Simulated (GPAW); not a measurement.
**SrCl2: what the settings do to the optical spectrum**

How far do the settings move the optical read-outs of SrCl2?

Main program and level: GPAW 26.7.0; DFT, PBE, plane-wave PAW (GPAW data sets), scalar-relativistic, RPA, optical limit.

### 1. The starting structure

The structure is cubic, space group Fm-3m (No. 225). Conventional cell: a = 6.977 Å, b = 6.977 Å, c = 6.977 Å, α = 90.00°, β = 90.00°, γ = 90.00°. Nearest to Sr lie 8 Cl at 3.02 Å. Nearest to Cl lie 4 Sr at 3.02 Å. Farther neighbours and most contacts between anions are not listed.

As a file:

```xyz
3
Lattice="0.0000 3.4884 3.4884 3.4884 0.0000 3.4884 3.4884 3.4884 0.0000" Properties=species:S:1:pos:R:3 pbc="T T T"
Sr    0.0000    0.0000    0.0000
Cl    5.2325    5.2325    5.2325
Cl    1.7442    1.7442    1.7442
```

### 2. Bands for the response

At the fixed density, many empty bands are solved on the mesh of the response, since the spectrum sums over them.

This step: DFT, PBE, plane-wave PAW (GPAW data sets), scalar-relativistic, bands at fixed density (GPAW 26.7.0).

Input file nscf.py:

```python
from ase.dft.bandgap import bandgap
from gpaw import GPAW, FermiDirac

calc = GPAW('gs.gpw').fixed_density(kpts={'size': (8, 8, 8), 'gamma': True}, nbands=79, convergence={'bands': 73},
                                    occupations=FermiDirac(0.001), txt='nscf.txt')
print('gap (eV)', bandgap(calc, output=None)[0])
print('direct gap (eV)', bandgap(calc, direct=True, output=None)[0])
print('top band over the Fermi level (eV)', min(calc.get_eigenvalues(kpt=k)[72] for k in range(len(calc.get_ibz_k_points()))) - calc.get_fermi_level())
calc.write('full.gpw', mode='all')
```

Started as:

```
OMP_NUM_THREADS=1 python nscf.py
```

Numbers of over 12 decimals in the logs are rounded to 6 here.

The log of the run:

```text
Diagonalizing LCAO Hamiltonian
Converting LCAO to pw mode
convergence criteria:
- Maximum integral of absolute [eigenst]ate change: 4e-08 eV^2 / valence electron
maximum number of iterations: 150

SCF iterations
|iter     |      energy | eigst |  dens |
|iter:   1||             | +3.95 |       |
|iter:   2||             | +2.78 |       |
|iter:   3||             | +1.75 |       |
[...]
|iter:  19||             | -6.79 |       |
|iter:  20||             | -7.12 |       |
|iter:  21||             | -7.56c|       |
SCF steps: 21
  __  _  _
 | _ |_)|_||  |
 |__||  | ||/\| - 26.7.0

Versions:
  Python: 3.12.14
  ASE:    3.29.0
  Numpy:  2.5.5
  Scipy:  1.18.1
  Libxc:  7.0.0

Input parameters:
  mode=PW(ecut=500.0),
  convergence={'bands': 73},
  gpts=array([27, 27, 27]),
  kpts=MonkhorstPack(size=(8, 8, 8), gamma=True),
  maxiter=150,
  nbands=79,
  occupations=Occupations(name='fermi-dirac', width=0.001, fixmagmom=False),
  parallel={},
  xc=XC(name='PBE')

--- standard output ---
gap (eV) 5.345544
direct gap (eV) 5.520842
top band over the Fermi level (eV) 39.445482
```

Wall time 3.5 min (1 thread of Arm Neoverse V1, shared host); peak memory 0.25 GiB.

Numbers from this step:

* gap on the k-mesh: 5.346 eV
* direct gap on the mesh: 5.521 eV

### 3. Dielectric function, RPA

Local fields let the induced charge screen the field inside the cell, which as a rule lowers ε, most along directions where the density is uneven.

This step: DFT, PBE, plane-wave PAW (GPAW data sets), scalar-relativistic, RPA, optical limit (GPAW 26.7.0).

Input file df.py:

```python
from gpaw.response.df import DielectricFunction

df = DielectricFunction('full.gpw', frequencies={'type': 'nonlinear', 'domega0': 0.03, 'omega2': 8},
                        ecut=50,
                        eta=0.15,
                        nbands=73,
                        txt='df.txt')
for direction in ['x']:
    df.get_dielectric_function(xc='RPA', direction=direction, filename=f'df_{direction}.csv')
```

Started as:

```
OMP_NUM_THREADS=1 python df.py
```

The log of the run:

```text
Using integrator: PointIntegrator
NonLinearFrequencyDescriptor(from 0.000 to 77.986 eV, 517 points)
Nonperiodic BCs:  [False False False]
Using integrator: PointIntegrator
NonLinearFrequencyDescriptor(from 0.000 to 77.986 eV, 517 points)
Nonperiodic BCs:  [False False False]

Calculating chi0 body with:
    Ground state adapter containing:
    Number of spins: 1
    Number of kpoints: 512
    Number of irreducible kpoints: 29
    Number of completely occupied states: 12
    Number of partially occupied states: 12

    Linear response parametrization:
    q_c: [0.0, 0.0, 0.0]
[...]
Calculating chi0 optical extensions with:
    Ground state adapter containing:
    Number of spins: 1
    Number of kpoints: 512
    Number of irreducible kpoints: 29
    Number of completely occupied states: 12
    Number of partially occupied states: 12

    Linear response parametrization:
    Number of frequency points: 517
    Planewave cutoff: 50.0
    Number of bands: 73
    Number of planewaves: 65
    Broadening (eta): 0.15
Integrating chi0 head and wings.

Symmetries of q_c:
    Direct symmetries (Uq -> q): 48
    Indirect symmetries (TUq -> q): 0
In total 48 allowed symmetries.

29 groups of equivalent kpoints. 94.3359375% reduction.

Integral kind: spectral function wings
```

Elapsed: 24 s, on 1 thread; peak memory 0.32 GiB.

Read-outs, printed or worked out from the files:

```
electronic dielectric constant ε∞, mean over x, y and z (by symmetry where fewer were run) : 2.726
main peak of Im epsilon, first axis                                                        : 7.662 eV
```

Values under the direct gap are tails of Lorentzian lines. The Im ε, E ∥ x by photon energy; read off at these points:

```csv
photon energy (eV),"Im ε, E ∥ x"
0.000,0
0.250,0.00143
0.500,0.00289
0.750,0.00437
1.000,0.00590
1.250,0.00751
1.500,0.00921
1.750,0.0110
2.000,0.0130
2.250,0.0151
2.500,0.0175
2.750,0.0202
3.000,0.0232
3.250,0.0267
3.500,0.0308
3.750,0.0356
4.000,0.0415
4.250,0.0488
4.500,0.0581
4.750,0.0706
5.000,0.0885
5.250,0.117
5.500,0.179
5.750,0.300
6.000,0.640
6.250,0.879
6.500,1.27
6.750,1.60
7.000,2.10
7.250,3.16
7.500,4.31
7.670,4.94
7.750,4.80
8.000,4.52
8.250,4.01
8.500,3.74
8.750,3.10
9.000,2.50
9.250,2.73
9.500,2.94
9.684,3.05
9.750,3.04
10.000,2.65
10.250,2.09
10.500,1.67
10.750,1.45
11.000,1.41
11.250,1.45
11.500,1.47
11.750,1.64
12.000,1.42
12.250,1.43
12.500,1.40
12.750,1.31
13.000,1.52
13.250,1.42
13.500,1.22
13.750,0.973
```

The Im ε, E ∥ x has its highest peak at 7.67 eV. 

### 4. Scissors of 0.4 eV

A scissors shift moves all empty bands up rigidly, as a cheap stand-in for the quasiparticle correction.

df.py: that of step 3 with these lines changed.

```diff
@@ -6,2 +6,3 @@
                         nbands=73,
+                        eshift=0.4,
                         txt='df.txt')
```

Started as:

```
OMP_NUM_THREADS=1 python df.py
```

The log of the run:

```text
Using integrator: PointIntegrator
NonLinearFrequencyDescriptor(from 0.000 to 77.986 eV, 517 points)
Nonperiodic BCs:  [False False False]
Using integrator: PointIntegrator
NonLinearFrequencyDescriptor(from 0.000 to 77.986 eV, 517 points)
Nonperiodic BCs:  [False False False]

Calculating chi0 body with:
    Ground state adapter containing:
    Number of spins: 1
    Number of kpoints: 512
    Number of irreducible kpoints: 29
    Number of completely occupied states: 12
    Number of partially occupied states: 12

    Linear response parametrization:
    q_c: [0.0, 0.0, 0.0]
[...]
Calculating chi0 optical extensions with:
    Ground state adapter containing:
    Number of spins: 1
    Number of kpoints: 512
    Number of irreducible kpoints: 29
    Number of completely occupied states: 12
    Number of partially occupied states: 12

    Linear response parametrization:
    Number of frequency points: 517
    Planewave cutoff: 50.0
    Number of bands: 73
    Number of planewaves: 65
    Broadening (eta): 0.15
Integrating chi0 head and wings.

Symmetries of q_c:
    Direct symmetries (Uq -> q): 48
    Indirect symmetries (TUq -> q): 0
In total 48 allowed symmetries.

29 groups of equivalent kpoints. 94.3359375% reduction.

Integral kind: spectral function wings
```

Elapsed: 24 s, on 1 thread; peak memory 0.32 GiB.

Numbers from this step:

```
electronic dielectric constant ε∞, mean over x, y and z (by symmetry where fewer were run) : 2.664
main peak of Im epsilon, first axis                                                        : 8.060 eV
```

The runs together. The Im ε by photon energy; read off at these points:

```csv
photon energy (eV),base run,scissors of 0.4 eV
0.00,0,0
0.50,0.00289,0.00251
1.00,0.00590,0.00512
1.50,0.00921,0.00796
2.00,0.0130,0.0112
2.50,0.0175,0.0149
3.00,0.0232,0.0195
3.50,0.0308,0.0254
4.00,0.0415,0.0334
4.50,0.0581,0.0449
5.00,0.0885,0.0633
5.50,0.179,0.0988
6.00,0.640,0.228
6.50,1.27,0.859
7.00,2.10,1.48
7.50,4.31,2.62
7.67,4.94,3.22
8.00,4.52,4.82
8.09,4.32,4.93
8.50,3.74,4.31
9.00,2.50,3.44
9.50,2.94,2.49
9.68,3.05,2.77
10.00,2.65,3.02
10.50,1.67,2.40
11.00,1.41,1.54
11.50,1.47,1.38
12.00,1.42,1.56
12.50,1.40,1.39
13.00,1.52,1.33
13.50,1.22,1.51
```

ε∞ goes from 2.73 to 2.66 and the main peak goes from 7.66 to 8.06 eV, at about the same cost with the bands' step included (this step alone took 24 s, against 24 s).

The Im ε (base run) has its highest peak at 7.67 eV. 

### 5. Scissors of 0.8 eV

df.py: that of step 4 with these lines changed.

```diff
@@ -6,3 +6,3 @@
                         nbands=73,
-                        eshift=0.4,
+                        eshift=0.8,
                         txt='df.txt')
```

Started as:

```
OMP_NUM_THREADS=1 python df.py
```

The log of the run:

```text
Using integrator: PointIntegrator
NonLinearFrequencyDescriptor(from 0.000 to 77.986 eV, 517 points)
Nonperiodic BCs:  [False False False]
Using integrator: PointIntegrator
NonLinearFrequencyDescriptor(from 0.000 to 77.986 eV, 517 points)
Nonperiodic BCs:  [False False False]

Calculating chi0 body with:
    Ground state adapter containing:
    Number of spins: 1
    Number of kpoints: 512
    Number of irreducible kpoints: 29
    Number of completely occupied states: 12
    Number of partially occupied states: 12

    Linear response parametrization:
    q_c: [0.0, 0.0, 0.0]
[...]
Calculating chi0 optical extensions with:
    Ground state adapter containing:
    Number of spins: 1
    Number of kpoints: 512
    Number of irreducible kpoints: 29
    Number of completely occupied states: 12
    Number of partially occupied states: 12

    Linear response parametrization:
    Number of frequency points: 517
    Planewave cutoff: 50.0
    Number of bands: 73
    Number of planewaves: 65
    Broadening (eta): 0.15
Integrating chi0 head and wings.

Symmetries of q_c:
    Direct symmetries (Uq -> q): 48
    Indirect symmetries (TUq -> q): 0
In total 48 allowed symmetries.

29 groups of equivalent kpoints. 94.3359375% reduction.

Integral kind: spectral function wings
```

It took 24 s on 1 thread; peak memory 0.32 GiB.

Numbers from this step:

```
electronic dielectric constant ε∞, mean over x, y and z (by symmetry where fewer were run) : 2.608
main peak of Im epsilon, first axis                                                        : 8.464 eV
```

The runs together. Table of Im ε by photon energy; read off at these points:

```csv
photon energy (eV),base run,scissors of 0.8 eV
0.00,0,0
0.50,0.00289,0.00220
1.00,0.00590,0.00448
1.50,0.00921,0.00694
2.00,0.0130,0.00967
2.50,0.0175,0.0128
3.00,0.0232,0.0166
3.50,0.0308,0.0213
4.00,0.0415,0.0275
4.50,0.0581,0.0359
5.00,0.0885,0.0484
5.50,0.179,0.0690
6.00,0.640,0.111
6.50,1.27,0.280
7.00,2.10,0.886
7.50,4.31,1.60
7.67,4.94,1.71
8.00,4.52,3.02
8.50,3.74,4.87
9.00,2.50,4.10
9.50,2.94,3.21
9.68,3.05,2.77
10.00,2.65,2.66
10.50,1.67,3.06
11.00,1.41,2.19
11.50,1.47,1.46
12.00,1.42,1.43
12.50,1.40,1.65
13.00,1.52,1.42
13.50,1.22,1.31
```

ε∞ goes from 2.73 to 2.61 and the main peak goes from 7.66 to 8.46 eV, at about the same cost with the bands' step included (this step alone took 24 s, against 24 s).

The Im ε (base run) has its highest peak at 7.67 eV. 

### 6. Scissors of 1.2 eV

The gap is opened by hand; the transitions move up and the static response falls.

df.py: that of step 5 with these lines changed.

```diff
@@ -6,3 +6,3 @@
                         nbands=73,
-                        eshift=0.8,
+                        eshift=1.2,
                         txt='df.txt')
```

Started as:

```
OMP_NUM_THREADS=1 python df.py
```

The log of the run:

```text
Using integrator: PointIntegrator
NonLinearFrequencyDescriptor(from 0.000 to 77.986 eV, 517 points)
Nonperiodic BCs:  [False False False]
Using integrator: PointIntegrator
NonLinearFrequencyDescriptor(from 0.000 to 77.986 eV, 517 points)
Nonperiodic BCs:  [False False False]

Calculating chi0 body with:
    Ground state adapter containing:
    Number of spins: 1
    Number of kpoints: 512
    Number of irreducible kpoints: 29
    Number of completely occupied states: 12
    Number of partially occupied states: 12

    Linear response parametrization:
    q_c: [0.0, 0.0, 0.0]
[...]
Calculating chi0 optical extensions with:
    Ground state adapter containing:
    Number of spins: 1
    Number of kpoints: 512
    Number of irreducible kpoints: 29
    Number of completely occupied states: 12
    Number of partially occupied states: 12

    Linear response parametrization:
    Number of frequency points: 517
    Planewave cutoff: 50.0
    Number of bands: 73
    Number of planewaves: 65
    Broadening (eta): 0.15
Integrating chi0 head and wings.

Symmetries of q_c:
    Direct symmetries (Uq -> q): 48
    Indirect symmetries (TUq -> q): 0
In total 48 allowed symmetries.

29 groups of equivalent kpoints. 94.3359375% reduction.

Integral kind: spectral function wings
```

Wall time 24 s (1 thread); peak memory 0.32 GiB.

Read-outs, printed or worked out from the files:

```
electronic dielectric constant ε∞, mean over x, y and z (by symmetry where fewer were run) : 2.555
main peak of Im epsilon, first axis                                                        : 8.860 eV
```

The runs together. The Im ε by photon energy; read off at these points:

```csv
photon energy (eV),base run,scissors of 1.2 eV
0.000,0,0
0.250,0.00143,9.7e-4
0.500,0.00289,0.00194
0.750,0.00437,0.00293
1.000,0.00590,0.00395
1.250,0.00751,0.00500
1.500,0.00921,0.00609
1.750,0.0110,0.00724
2.000,0.0130,0.00845
2.250,0.0151,0.00975
2.500,0.0175,0.0111
2.750,0.0202,0.0127
3.000,0.0232,0.0143
3.250,0.0267,0.0161
3.500,0.0308,0.0182
3.750,0.0356,0.0205
4.000,0.0415,0.0231
4.250,0.0488,0.0261
4.500,0.0581,0.0295
4.750,0.0706,0.0337
5.000,0.0885,0.0386
5.250,0.117,0.0446
5.500,0.179,0.0522
5.750,0.300,0.0620
6.000,0.640,0.0754
6.250,0.879,0.0948
6.500,1.27,0.127
6.750,1.60,0.203
7.000,2.10,0.330
7.250,3.16,0.765
7.500,4.31,0.905
7.670,4.94,1.21
7.750,4.80,1.37
8.000,4.52,1.62
8.250,4.01,2.35
8.500,3.74,3.35
8.750,3.10,4.59
8.831,2.89,4.94
9.000,2.50,4.74
9.250,2.73,4.43
9.500,2.94,3.98
9.684,3.05,3.81
9.750,3.04,3.61
10.000,2.65,2.99
10.250,2.09,2.48
10.500,1.67,2.78
10.750,1.45,2.99
11.000,1.41,3.01
11.250,1.45,2.55
11.500,1.47,2.03
11.750,1.64,1.61
12.000,1.42,1.46
12.250,1.43,1.40
12.500,1.40,1.48
12.750,1.31,1.51
13.000,1.52,1.63
13.250,1.42,1.41
13.500,1.22,1.43
13.750,0.973,1.38
```

ε∞ goes from 2.73 to 2.56 and the main peak goes from 7.66 to 8.86 eV, at about the same cost with the bands' step included (this step alone took 24 s, against 24 s).

The Im ε (base run) has its highest peak at 7.67 eV. 

### 7. Scissors of 1.6 eV

df.py: that of step 6 with these lines changed.

```diff
@@ -6,3 +6,3 @@
                         nbands=73,
-                        eshift=1.2,
+                        eshift=1.6,
                         txt='df.txt')
```

Started as:

```
OMP_NUM_THREADS=1 python df.py
```

The log of the run:

```text
Using integrator: PointIntegrator
NonLinearFrequencyDescriptor(from 0.000 to 77.986 eV, 517 points)
Nonperiodic BCs:  [False False False]
Using integrator: PointIntegrator
NonLinearFrequencyDescriptor(from 0.000 to 77.986 eV, 517 points)
Nonperiodic BCs:  [False False False]

Calculating chi0 body with:
    Ground state adapter containing:
    Number of spins: 1
    Number of kpoints: 512
    Number of irreducible kpoints: 29
    Number of completely occupied states: 12
    Number of partially occupied states: 12

    Linear response parametrization:
    q_c: [0.0, 0.0, 0.0]
[...]
Calculating chi0 optical extensions with:
    Ground state adapter containing:
    Number of spins: 1
    Number of kpoints: 512
    Number of irreducible kpoints: 29
    Number of completely occupied states: 12
    Number of partially occupied states: 12

    Linear response parametrization:
    Number of frequency points: 517
    Planewave cutoff: 50.0
    Number of bands: 73
    Number of planewaves: 65
    Broadening (eta): 0.15
Integrating chi0 head and wings.

Symmetries of q_c:
    Direct symmetries (Uq -> q): 48
    Indirect symmetries (TUq -> q): 0
In total 48 allowed symmetries.

29 groups of equivalent kpoints. 94.3359375% reduction.

Integral kind: spectral function wings
```

Wall time 24 s (1 thread); peak memory 0.32 GiB.

Read-outs, printed or worked out from the files:

| Property | Result |
| --- | --- |
| electronic dielectric constant ε∞, mean over x, y and z (by symmetry where fewer were run) | 2.507 |
| main peak of Im epsilon, first axis | 9.264 eV |

The runs together. Im ε against photon energy; read off at these points:

```csv
photon energy (eV),base run,scissors of 1.6 eV
0.00,0,0
0.50,0.00289,0.00172
1.00,0.00590,0.00350
1.50,0.00921,0.00538
2.00,0.0130,0.00745
2.50,0.0175,0.00976
3.00,0.0232,0.0125
3.50,0.0308,0.0157
4.00,0.0415,0.0196
4.50,0.0581,0.0248
5.00,0.0885,0.0316
5.50,0.179,0.0413
6.00,0.640,0.0563
6.50,1.27,0.0826
7.00,2.10,0.149
7.50,4.31,0.433
7.67,4.94,0.812
8.00,4.52,1.08
8.50,3.74,1.78
9.00,2.50,3.81
9.28,2.76,4.94
9.50,2.94,4.66
9.68,3.05,4.37
10.00,2.65,3.93
10.50,1.67,2.73
11.00,1.41,2.86
11.50,1.47,2.89
12.00,1.42,1.86
12.50,1.40,1.46
13.00,1.52,1.48
13.50,1.22,1.54
```

ε∞ goes from 2.73 to 2.51 and the main peak goes from 7.66 to 9.26 eV, at about the same cost with the bands' step included (this step alone took 24 s, against 24 s).

The Im ε (base run) has its highest peak at 7.67 eV. 

### 8. Scissors of 2 eV

df.py: that of step 7 with these lines changed.

```diff
@@ -6,3 +6,3 @@
                         nbands=73,
-                        eshift=1.6,
+                        eshift=2.0,
                         txt='df.txt')
```

Started as:

```
OMP_NUM_THREADS=1 python df.py
```

The log of the run:

```text
Using integrator: PointIntegrator
NonLinearFrequencyDescriptor(from 0.000 to 77.986 eV, 517 points)
Nonperiodic BCs:  [False False False]
Using integrator: PointIntegrator
NonLinearFrequencyDescriptor(from 0.000 to 77.986 eV, 517 points)
Nonperiodic BCs:  [False False False]

Calculating chi0 body with:
    Ground state adapter containing:
    Number of spins: 1
    Number of kpoints: 512
    Number of irreducible kpoints: 29
    Number of completely occupied states: 12
    Number of partially occupied states: 12

    Linear response parametrization:
    q_c: [0.0, 0.0, 0.0]
[...]
Calculating chi0 optical extensions with:
    Ground state adapter containing:
    Number of spins: 1
    Number of kpoints: 512
    Number of irreducible kpoints: 29
    Number of completely occupied states: 12
    Number of partially occupied states: 12

    Linear response parametrization:
    Number of frequency points: 517
    Planewave cutoff: 50.0
    Number of bands: 73
    Number of planewaves: 65
    Broadening (eta): 0.15
Integrating chi0 head and wings.

Symmetries of q_c:
    Direct symmetries (Uq -> q): 48
    Indirect symmetries (TUq -> q): 0
In total 48 allowed symmetries.

29 groups of equivalent kpoints. 94.3359375% reduction.

Integral kind: spectral function wings
```

Wall time 23 s (1 thread); peak memory 0.32 GiB.

This step gave:

* electronic dielectric constant ε∞, mean over x, y and z (by symmetry where fewer were run): 2.461
* main peak of Im epsilon, first axis: 9.665 eV

The runs together. The Im ε by photon energy; read off at these points:

```csv
photon energy (eV),base run,scissors of 2 eV
0.00,0,0
0.50,0.00289,0.00154
1.00,0.00590,0.00312
1.50,0.00921,0.00479
2.00,0.0130,0.00660
2.50,0.0175,0.00862
3.00,0.0232,0.0109
3.50,0.0308,0.0136
4.00,0.0415,0.0169
4.50,0.0581,0.0211
5.00,0.0885,0.0264
5.50,0.179,0.0337
6.00,0.640,0.0442
6.50,1.27,0.0606
7.00,2.10,0.0910
7.50,4.31,0.181
7.67,4.94,0.268
8.00,4.52,0.644
8.50,3.74,1.28
9.00,2.50,2.12
9.50,2.94,4.33
9.68,3.05,4.94
10.00,2.65,4.54
10.50,1.67,3.77
11.00,1.41,2.53
11.50,1.47,2.95
12.00,1.42,2.68
12.50,1.40,1.69
13.00,1.52,1.42
13.50,1.22,1.49
```

ε∞ goes from 2.73 to 2.46 and the main peak goes from 7.66 to 9.66 eV, at about the same cost with the bands' step included (this step alone took 23 s, against 24 s).

The Im ε (base run) has its highest peak at 7.67 eV. 

### 9. Runs side by side

Times include the step that made the bands; memory is that of the last step alone.

Times are for 1 thread of Arm Neoverse V1, shared host. The runs compared:

```csv
no.,run,"electronic dielectric constant ε∞, mean over x, y and z (by symmetry where fewer were run)","main peak of Im epsilon, first axis (eV)",time,memory (GiB)
1,"dielectric function, RPA",2.726,7.662,3.9 min,0.32
2,scissors of 0.4 eV,2.664,8.060,3.9 min,0.32
3,scissors of 0.8 eV,2.608,8.464,3.9 min,0.32
4,scissors of 1.2 eV,2.555,8.860,3.9 min,0.32
5,scissors of 1.6 eV,2.507,9.264,3.9 min,0.32
6,scissors of 2 eV,2.461,9.665,3.9 min,0.32
```

### 10. Summary of results

* electronic dielectric constant ε∞, mean over x, y and z (by symmetry where fewer were run) (RPA): 2.73
* main peak of Im epsilon, first axis: 7.66 eV

In words: ε∞ moves most in “scissors of 2 eV” (-10 %), “scissors of 1.6 eV” (-8 %) and “scissors of 1.2 eV” (-6 %). On the mesh the gap is 5.35 eV and the least direct gap 5.52 eV, so on this mesh the band edges lie at different points. Across the runs of step 9 the electronic dielectric constant ε∞, mean over x, y and z (by symmetry where fewer were run) runs from 2.46 (scissors of 2 eV) to 2.73 (dielectric function, RPA). Excitons and phonon-assisted transitions are missing; PBE gaps are as a rule too small, which pulls the onset down and ε∞ up. The sum runs over mesh points, so small or evenly spaced maxima can still be ripples of the mesh.

[Machine, clock and banner lines and Python warnings are left out of the logs.]

[Logs are printed without paths, hosts, clocks, repeated set-up lines and the standing remarks that a program may print on its own settings, such as how far it seeks lower states.]

[Hosts, paths, dates, database ids (printed as entryN), source tags and the programs' standing remarks are cut or masked in the printed files.]
